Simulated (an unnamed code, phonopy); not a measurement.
# How CaF2 (Fluorite, Fm-3m) expands on warming, part 2 of 2

Aim: the lattice, expansion, heat capacity and bulk modulus of CaF2 (Fluorite) as it warms.

What experiment has found for this phase:
- heat capacity C_P per formula unit 68.7 J/mol/K near room temperature (given in “High-Throughput Prediction of Finite-Temperature Properties using the Quasi-Harmonic Approximation”, 2016, arXiv:1603.06924)

unnamed code; DFT r2SCAN, scalar-relativistic, plane waves, PAW; PAW set soft_1.

So far. Step 2 (Probe on a coarse mesh): The start is under -1.0 GPa at this level and looks like an insulator or semiconductor on this mesh. Step 4 (Relaxing to small residual forces and stress): The residual pressure is 0.0016 GPa, small enough for phonons.

**5. Phonons on strained cells**

Thermal expansion follows from how the free energy of the vibrations (and of the electrons in a metal) changes with strain, so the program makes strained cells, their phonons and a fit in one run.

The input, input.yaml:

```yaml
crystal:
  lattice:
    - [0.0, 2.7202361426, 2.7202361426]
    - [2.7202361426, 0.0, 2.7202361426]
    - [2.7202361426, 2.7202361426, 0.0]
  atoms:
    - { symbol: Ca, position: [0.0, 0.0, 0.0] }
    - { symbol: F, position: [0.25, 0.25, 0.25] }
    - { symbol: F, position: [0.75, 0.75, 0.75] }
kpoints:
  mp_grid: { grid: [8, 8, 8] }
hamiltonian:
  xc: r2scan
  pseudopotentials: { kind: paw, paw: { folder: soft_1 } }
scf:
  occupations: { method: fixed }
  lower_state_search: "off"
output:
  eigenvalues: true
phonons:
  method: dfpt
  qmesh: [4, 4, 4]
  temperatures: { t_max: 800.0, t_step: 50 }
  thermal_expansion: {}
```

Launch:

```
$ dft run input.yaml --threads 18 --pin off --max-ram 92160MiB --backend cuda --events-out ev --progress --plain --runs-dir out --max-vram 78GiB
```

Numbers of over 12 decimals in the logs are rounded to 6 here.

What it wrote:

```text
Warning: phonons: the dynamical matrix that this run interpolates holds no multipole term above the dipole-dipole one, and a site of this crystal is no centre of inversion, so its interpolated transverse optical and acoustic branches and sound speeds can stay off near Gamma, and the density of states and the thermodynamics with them. What a run solves at a wave vector of phonons.qpoints, Gamma apart, where the deck admits one, is free of this, and under fd what a larger phonons.supercell samples
[...]
Crystal: 3 atoms, lattice volume = 40.258 Å³
Basis set: ecut = 580 eV, 1243 PW (Γ), exchange–correlation on 256×256×256 points (512 copies of the dense FFT grid, shifted against one another)
Bands: 16, of which v1, the nominal top of the filled ones, is band 12 counted from 1 (11 counted from 0)
Symmetry: 48 space group operations
[...]
k-points: 29 of 512
[...]
SCF iter   1: F=-3444.193733 eV  HF=-3450.389125 eV  |F-HF|=6.20e0  |Δ(HF+E_count)|=         —  Δρ=1.33e-1  dr2=6.95e0  dr2_τ=1.14e-1  ethr=3.10e-3  ⟨swp⟩=5.0  Hψ=2455  notcnv=0  defer=48
[...]
SCF iter   6: F=-3448.129298 eV  HF=-3448.129300 eV  |F-HF|=1.77e-6  |Δ(HF+E_count)|=   8.47e-5  Δρ=8.19e-5  dr2=3.34e-6  dr2_τ=1.98e-7  ethr=6.44e-7  ⟨swp⟩=2.2  Hψ=953  notcnv=0  defer=54
[...]
SCF iter   8: F=-3448.129428 eV  HF=-3448.129428 eV  |F-HF|=1.80e-9  |Δ(HF+E_count)|=   6.86e-9  Δρ=2.25e-6  dr2=2.15e-9  dr2_τ=1.51e-10  ethr=1.52e-10  ⟨swp⟩=2.0  Hψ=637  notcnv=0  defer=8
SCF iter   9: F=-3448.129428 eV  HF=-3448.129428 eV  |F-HF|=3.18e-11  |Δ(HF+E_count)|=  7.57e-10  Δρ=3.00e-7  dr2=3.66e-11  dr2_τ=1.89e-12  ethr=8.94e-12  ⟨swp⟩=2.6  Hψ=780  notcnv=0  defer=8
[...]
SCF 1 converged in 10 iterations: F = -3448.129428 eV  dr2 = 1.04e-13
[...]
relax step   1: F+E_penalty+E_count = -3448.12942806 eV  Δ(F+E_penalty+E_count) = +0.000e0 eV  max|allowed force component| = 5.397e-18 eV/Å  Δτ_max = 0.0000 Å  (10 SCF iters, accepted)
SCF converged after 10 iterations
[...]
thermal expansion, relaxation of cell 6: device memory: the entry about to start is reckoned to put 0.9 GiB on a device that reports 155.4 GiB free (of which the cap on the GPU budget leaves the run 78.0 GiB)
thermal expansion: relaxation of cell 7
[...]
thermal expansion: relaxation of cell 8
[...]
thermal expansion: relaxation of cell 9
[...]
thermal expansion: relaxation of cell 10
[...]
thermal expansion: relaxation of cell 11
[...]
thermal expansion: phonons of cell 6
thermal expansion, phonons of cell 6: device memory: the entry about to start is reckoned to put 2.9 GiB on a device that reports 158.7 GiB free (of which the cap on the GPU budget leaves the run 78.0 GiB)
thermal expansion: phonons of cell 7
[...]
thermal expansion: phonons of cell 8
[...]
--- Relaxed structure (1 steps of the walk, 1 accepted, 0 SCFs on fresh bases) ---
  F+E_penalty+E_count = -3448.12942806 eV   max|allowed force component| = 5.397e-18 eV/Å
  atoms:
    - { symbol: Ca, position: [0.0, 0.0, 0.0] }
    - { symbol: F, position: [0.25, 0.25, 0.25] }
    - { symbol: F, position: [0.750000, 0.750000, 0.750000] }
--- Thermal expansion: 11 cells in 3 rounds, 0 GPa ---
  no lower state was looked for at cell 4: scf.lower_state_search: off
  without vibrations: a 3.84653, b 3.84653, c 3.84653 Å, V 40.2433 Å³, B 89.49 GPa
  at 0 K: a 3.86074, b 3.86074, c 3.86074 Å, V 40.6910 Å³, B 86.52 GPa
  zero-point expansion: a +0.369, b +0.369, c +0.369, V +1.112 %
      T/K        a/Å        b/Å        c/Å       V/Å³ | expansion of a, b, c, V (1e-6/K)   | that of V in the mean from 25 °C | C_P, C_V (J/mol K of the cell) | B_T, B_S (GPa)
     0.00    3.86074    3.86074    3.86074    40.6910 |    0.00    0.00    0.00    0.00 |   34.41 |     0.000     0.000 |    86.52    86.52
   100.00    3.86182    3.86182    3.86182    40.7251 |    8.54    8.54    8.54   25.62 |   47.59 |    29.945    29.807 |    85.72    86.12
   200.00    3.86696    3.86696    3.86696    40.8878 |   16.73   16.73   16.73   50.19 |   55.76 |    57.698    56.668 |    83.04    84.55
   298.15    3.87404    3.87404    3.87404    41.1128 |   20.18   20.18   20.18   60.55 |       - |    67.951    65.788 |    79.91    82.54
   350.00    3.87822    3.87822    3.87822    41.2462 |   21.43   21.43   21.43   64.29 |   62.58 |    70.959    68.151 |    78.15    81.37
   450.00    3.88695    3.88695    3.88695    41.5252 |   23.48   23.48   23.48   70.45 |   66.07 |    74.920    70.757 |    74.55    78.93
   550.00    3.89647    3.89647    3.89647    41.8312 |   25.48   25.48   25.48   76.45 |   69.39 |    77.850    72.127 |    70.68    76.29
   650.00    3.90684    3.90684    3.90684    42.1659 |   27.70   27.70   27.70   83.09 |   72.80 |    80.508    72.928 |    66.52    73.43
   750.00    3.91817    3.91817    3.91817    42.5339 |   30.33   30.33   30.33   90.98 |   76.50 |    83.297    73.435 |    62.03    70.36
   800.00    3.92427    3.92427    3.92427    42.7327 |   31.87   31.87   31.87   95.61 |   78.51 |    84.844    73.620 |    59.64    68.73
  the static fit leaves 0.009 meV an atom of the energies and, of the stresses, 0.000 GPa of each cell's largest along a strain (root mean squares over the cells), whose Pulay part it has at -0.124 GPa
  vibrations' free energy: its fit leaves 0.0013 meV an atom at the most
  the electrons' free energy at temperature is not in it: every band gap is over 0.83 eV
  free energies summed between the sampled wave vectors
  estimated error of the fitted expansion in any direction: up to 0.375e-6/K, at 800 K (an estimate, not a bound: it was exceeded on models of known expansion)
  by sums over the sampled wave vectors an expansion of the volume parts by up to 0.21e-6/K
  by a static energy of one degree less an expansion of the volume parts by up to 0.21e-6/K
  the FFT grids of the static calculations differ: 30 × 30 × 30, 32 × 32 × 32
  band gaps on the cells' k-points are 7.465 to 8.209 eV
```

It took 6.9 min on 1 × NVIDIA GB200 with 18 threads of Arm Neoverse V2, shared host; peak memory 6.9 GiB.

Numbers from this step:

```
pressure                                         : -0.02908 GPa
volume expansion coefficient at 298 K            : 60.55 1e-6/K
C_P at 298 K                                     : 22.65 J/mol-atom/K
entropy at 298 K                                 : 23.45 J/mol-atom/K
isothermal bulk modulus at 298 K                 : 79.92 GPa
Grüneisen parameter at 298 K                     : 1.821
volume at 298 K                                  : 13.70 Å³/atom
principal linear expansion coefficients at 298 K : 20.18, 20.18, 20.18 1e-6/K
```

Strained cells of the study; zero-point energy where phonons were solved; the pressures are stresses at a fixed cutoff and can carry an offset from the finite basis. Expansion cells, by row:

| cell | \|a\| (Å) | \|b\| (Å) | \|c\| (Å) | V (Å³/atom) | E - E_lowest (meV/atom) | pressure, compression positive (GPa) | gap (eV) | zero-point energy (meV/atom) |
| --- | --- | --- | --- | --- | --- | --- | --- | --- |
| 1 | 3.847 | 3.847 | 3.847 | 13.42 | 0.001 | -0.156 | 8.027 | - |
| 2 | 3.878 | 3.878 | 3.878 | 13.74 | 2.162 | -2.177 | 7.885 | - |
| 3 | 3.816 | 3.816 | 3.816 | 13.1 | 2.133 | 2.095 | 8.171 | - |
| 4 | 3.847 | 3.847 | 3.847 | 13.42 | 0 | -0.149 | 8.027 | 48.18 |
| 5 | 3.866 | 3.866 | 3.866 | 13.62 | 0.863 | -1.44 | 7.938 | 46.96 |
| 6 | 3.894 | 3.894 | 3.894 | 13.92 | 4.993 | -3.17 | 7.81 | 45.19 |
| 7 | 3.918 | 3.918 | 3.918 | 14.18 | 11 | -4.497 | 7.703 | 43.7 |
| 8 | 3.942 | 3.942 | 3.942 | 14.44 | 19.23 | -5.71 | 7.599 | 42.22 |
| 9 | 3.809 | 3.809 | 3.809 | 13.02 | 3.4 | 2.708 | 8.209 | - |
| 10 | 3.828 | 3.828 | 3.828 | 13.22 | 0.835 | 1.232 | 8.117 | - |
| 11 | 3.974 | 3.974 | 3.974 | 14.79 | 33.03 | -7.129 | 7.465 | - |

Quasi-harmonic; a, b, c are the run's own cell vectors. Expansion, by row:

| T (K) | a (Å) | b (Å) | c (Å) | alpha (deg) | beta (deg) | gamma (deg) | cell volume (Å³/cell) | alpha_a (1e-6/K) | alpha_b (1e-6/K) | alpha_c (1e-6/K) | alpha_V (1e-6/K) | C_P (J/mol-atom/K) | C_V (J/mol-atom/K) | S (J/mol-atom/K) | B_T (GPa) | B_S (GPa) | Grueneisen | extrapolation | fit error (1e-6/K) |
| --- | --- | --- | --- | --- | --- | --- | --- | --- | --- | --- | --- | --- | --- | --- | --- | --- | --- | --- | --- |
| 0 | 3.861 | 3.861 | 3.861 | 60 | 60 | 60 | 40.69 | 0 | 0 | 0 | 0 | 0 | 0 | 0 | 86.52 | 86.52 | - | 0 | 0 |
| 50 | 3.861 | 3.861 | 3.861 | 60 | 60 | 60 | 40.69 | 1.86 | 1.86 | 1.86 | 5.59 | 2.4 | 2.398 | 0.792 | 86.44 | 86.48 | 1.645 | 0 | 0.01 |
| 100 | 3.862 | 3.862 | 3.862 | 60 | 60 | 60 | 40.73 | 8.54 | 8.54 | 8.54 | 25.62 | 9.982 | 9.936 | 4.745 | 85.72 | 86.12 | 1.807 | 0 | 0.02 |
| 150 | 3.864 | 3.864 | 3.864 | 60 | 60 | 60 | 40.79 | 13.62 | 13.62 | 13.62 | 40.86 | 15.78 | 15.61 | 9.982 | 84.49 | 85.43 | 1.812 | 0 | 0.04 |
| 200 | 3.867 | 3.867 | 3.867 | 60 | 60 | 60 | 40.89 | 16.73 | 16.73 | 16.73 | 50.19 | 19.23 | 18.89 | 15.04 | 83.04 | 84.55 | 1.811 | 0 | 0.05 |
| 250 | 3.87 | 3.87 | 3.87 | 60 | 60 | 60 | 41 | 18.76 | 18.76 | 18.76 | 56.27 | 21.33 | 20.8 | 19.57 | 81.49 | 83.57 | 1.814 | 0 | 0.04 |
| 298.1 | 3.874 | 3.874 | 3.874 | 60 | 60 | 60 | 41.11 | 20.18 | 20.18 | 20.18 | 60.55 | 22.65 | 21.93 | 23.45 | 79.91 | 82.54 | 1.821 | 0 | 0.03 |
| 300 | 3.874 | 3.874 | 3.874 | 60 | 60 | 60 | 41.12 | 20.23 | 20.23 | 20.23 | 60.7 | 22.69 | 21.96 | 23.59 | 79.85 | 82.5 | 1.821 | 0 | 0.03 |
| 350 | 3.878 | 3.878 | 3.878 | 60 | 60 | 60 | 41.25 | 21.43 | 21.43 | 21.43 | 64.29 | 23.65 | 22.72 | 27.16 | 78.15 | 81.37 | 1.831 | 0 | 0.03 |
| 400 | 3.882 | 3.882 | 3.882 | 60 | 60 | 60 | 41.38 | 22.49 | 22.49 | 22.49 | 67.46 | 24.38 | 23.23 | 30.37 | 76.38 | 80.18 | 1.843 | 0 | 0.06 |
| 450 | 3.887 | 3.887 | 3.887 | 60 | 60 | 60 | 41.53 | 23.48 | 23.48 | 23.48 | 70.45 | 24.97 | 23.59 | 33.28 | 74.55 | 78.93 | 1.856 | 0 | 0.09 |
| 500 | 3.892 | 3.892 | 3.892 | 60 | 60 | 60 | 41.67 | 24.47 | 24.47 | 24.47 | 73.41 | 25.48 | 23.85 | 35.94 | 72.65 | 77.64 | 1.871 | 0 | 0.12 |
| 550 | 3.896 | 3.896 | 3.896 | 60 | 60 | 60 | 41.83 | 25.48 | 25.48 | 25.48 | 76.45 | 25.95 | 24.04 | 38.39 | 70.68 | 76.29 | 1.887 | 0 | 0.15 |
| 600 | 3.902 | 3.902 | 3.902 | 60 | 60 | 60 | 41.99 | 26.55 | 26.55 | 26.55 | 79.65 | 26.39 | 24.19 | 40.66 | 68.64 | 74.89 | 1.905 | 0 | 0.16 |
| 650 | 3.907 | 3.907 | 3.907 | 60 | 60 | 60 | 42.17 | 27.7 | 27.7 | 27.7 | 83.09 | 26.84 | 24.31 | 42.8 | 66.52 | 73.43 | 1.924 | 0 | 0.14 |
| 700 | 3.912 | 3.912 | 3.912 | 60 | 60 | 60 | 42.35 | 28.94 | 28.94 | 28.94 | 86.83 | 27.29 | 24.4 | 44.8 | 64.32 | 71.92 | 1.945 | 0 | 0.07 |
| 750 | 3.918 | 3.918 | 3.918 | 60 | 60 | 60 | 42.53 | 30.33 | 30.33 | 30.33 | 90.98 | 27.77 | 24.48 | 46.7 | 62.03 | 70.36 | 1.968 | 0 | 0.13 |
| 800 | 3.924 | 3.924 | 3.924 | 60 | 60 | 60 | 42.73 | 31.87 | 31.87 | 31.87 | 95.61 | 28.28 | 24.54 | 48.51 | 59.64 | 68.73 | 1.993 | 0 | 0.37 |

Table of expansion coefficient by temperature; values in 1e-6/K:

| temperature (K) | volume | principal 1 |
| --- | --- | --- |
| 0 | 0 | 0 |
| 50 | 5.59 | 1.86 |
| 100 | 25.6 | 8.54 |
| 150 | 40.9 | 13.6 |
| 200 | 50.2 | 16.7 |
| 250 | 56.3 | 18.8 |
| 298 | 60.5 | 20.2 |
| 300 | 60.7 | 20.2 |
| 350 | 64.3 | 21.4 |
| 400 | 67.5 | 22.5 |
| 450 | 70.5 | 23.5 |
| 500 | 73.4 | 24.5 |
| 550 | 76.5 | 25.5 |
| 600 | 79.7 | 26.6 |
| 650 | 83.1 | 27.7 |
| 700 | 86.8 | 28.9 |
| 750 | 91.0 | 30.3 |
| 800 | 95.6 | 31.9 |

At 298 K the volume expansion is 60.6 × 10⁻⁶/K and B_T is 79.9 GPa. The program raised the cutoff to 580 eV by itself: with no cutoff typed, the study takes about 1.16 times the default for its relaxations and scales it with the volume for the phonons.

**6. Free-energy fit**

This step: DFT r2SCAN, scalar-relativistic, plane waves, PAW; PAW set soft_1 (phonopy 4.10.0).

This step gave:

```yaml
volume_expansion_coefficient_at_300_k: 60.71 1e-6/K
isothermal_bulk_modulus_at_300_k: 79.66 GPa
c_p_at_300_k: 22.73 J/mol-atom/K
grueneisen_parameter_at_300_k: 1.817
```

Energy (each curve on its own zero) against volume; values in meV/atom:

| volume (Å³/atom) | static | F at 0 K | F at 300 K | F at 800 K |
| --- | --- | --- | --- | --- |
| 13.418 | 0 | 2.93 | 5.74 | 14.0 |
| 13.620 | 0.86 | 2.57 | 4.31 | 9.3 |
| 13.921 | 4.99 | 4.93 | 4.99 | 5.05 |
| 14.180 | 11 | 9.46 | 7.98 | 3.66 |
| 14.443 | 19.2 | 16.2 | 13.1 | 4.11 |

Phonopy-qha, vinet fit of F(V) at each temperature. Qha vinet, by row:

| T (K) | fitted volume (Å³/atom) | alpha_V (1e-6/K) | B_T (GPa) | C_P (J/mol-atom/K) | Grueneisen |
| --- | --- | --- | --- | --- | --- |
| 100 | 13.57 | 24.77 | 85.35 | 9.582 | 1.739 |
| 150 | 13.6 | 40.03 | 84.15 | 15.62 | 1.768 |
| 200 | 13.63 | 49.83 | 82.75 | 19.21 | 1.792 |
| 250 | 13.67 | 56.16 | 81.25 | 21.36 | 1.806 |
| 300 | 13.71 | 60.71 | 79.66 | 22.73 | 1.817 |
| 350 | 13.75 | 64.34 | 78 | 23.7 | 1.829 |
| 400 | 13.79 | 67.51 | 76.29 | 24.42 | 1.842 |
| 450 | 13.84 | 70.48 | 74.5 | 25.01 | 1.856 |
| 500 | 13.89 | 73.42 | 72.66 | 25.52 | 1.871 |
| 550 | 13.94 | 76.41 | 70.75 | 25.98 | 1.888 |
| 600 | 14 | 79.55 | 68.77 | 26.41 | 1.906 |
| 650 | 14.06 | 82.9 | 66.72 | 26.85 | 1.926 |
| 700 | 14.12 | 86.53 | 64.6 | 27.3 | 1.947 |
| 750 | 14.18 | 90.51 | 62.41 | 27.76 | 1.97 |

Table of volume expansion coefficient by temperature; values in 1e-6/K:

| temperature (K) | phonopy-qha, Vinet | unnamed code's own study |
| --- | --- | --- |
| 100 | 24.8 | 25.6 |
| 150 | 40.0 | 40.9 |
| 200 | 49.8 | 50.2 |
| 250 | 56.2 | 56.3 |
| 300 | 60.7 | 60.7 |
| 350 | 64.3 | 64.3 |
| 400 | 67.5 | 67.5 |
| 450 | 70.5 | 70.5 |
| 500 | 73.4 | 73.4 |
| 550 | 76.4 | 76.5 |
| 600 | 79.5 | 79.7 |
| 650 | 82.9 | 83.1 |
| 700 | 86.5 | 86.8 |
| 750 | 90.5 | 91.0 |

The fit gives a volume expansion of 60.7 × 10⁻⁶/K at 300 K, against 60.6 at 298 K from the study itself, whose static fit uses more cells.

**7. Outcome**

```json
{"settings of these figures": "r2SCAN, 580 eV, k 8×8×8, q 4×4×4", "volume expansion coefficient at 298 K": "60.55 1e-6/K", "C_P at 298 K": "22.65 J/mol-atom/K", "entropy at 298 K": "23.45 J/mol-atom/K", "isothermal bulk modulus at 298 K": "79.92 GPa", "Grüneisen parameter at 298 K": "1.821", "volume at 298 K": "13.70 Å³/atom", "principal linear expansion coefficients at 298 K": "20.18, 20.18, 20.18 1e-6/K"}
```

Near room temperature CaF2 (Fluorite) expands by 60.6 × 10⁻⁶/K in volume by r2SCAN, with C_P = 22.6 J/(mol K) per mole of atoms and B_T = 79.9 GPa. C_P at room temperature is 91 % of the classical 3R an atom; C_V is 88 %, and the rest is expansion work. A measured heat capacity per formula unit near room temperature is 68.7 J/mol/K (arXiv:1603.06924); the calculated 67.9 J/mol/K differs by -1 %. The interpolation has no quadrupole term, so branches near the zone centre are less sure, since this crystal has sites that are not centres of inversion. The PAW files were made for PBE and are used here under another functional, for which the program regenerates the frozen cores.

[Logs are printed without paths, hosts, clocks, repeated set-up lines and the standing remarks that a program may print on its own settings, such as how far it seeks lower states.]

[Hosts, paths, dates, database ids (printed as entryN), source tags and the programs' standing remarks are cut or masked in the printed files.]

[A step with changed settings may run another functional than the one named; its input shows which.]
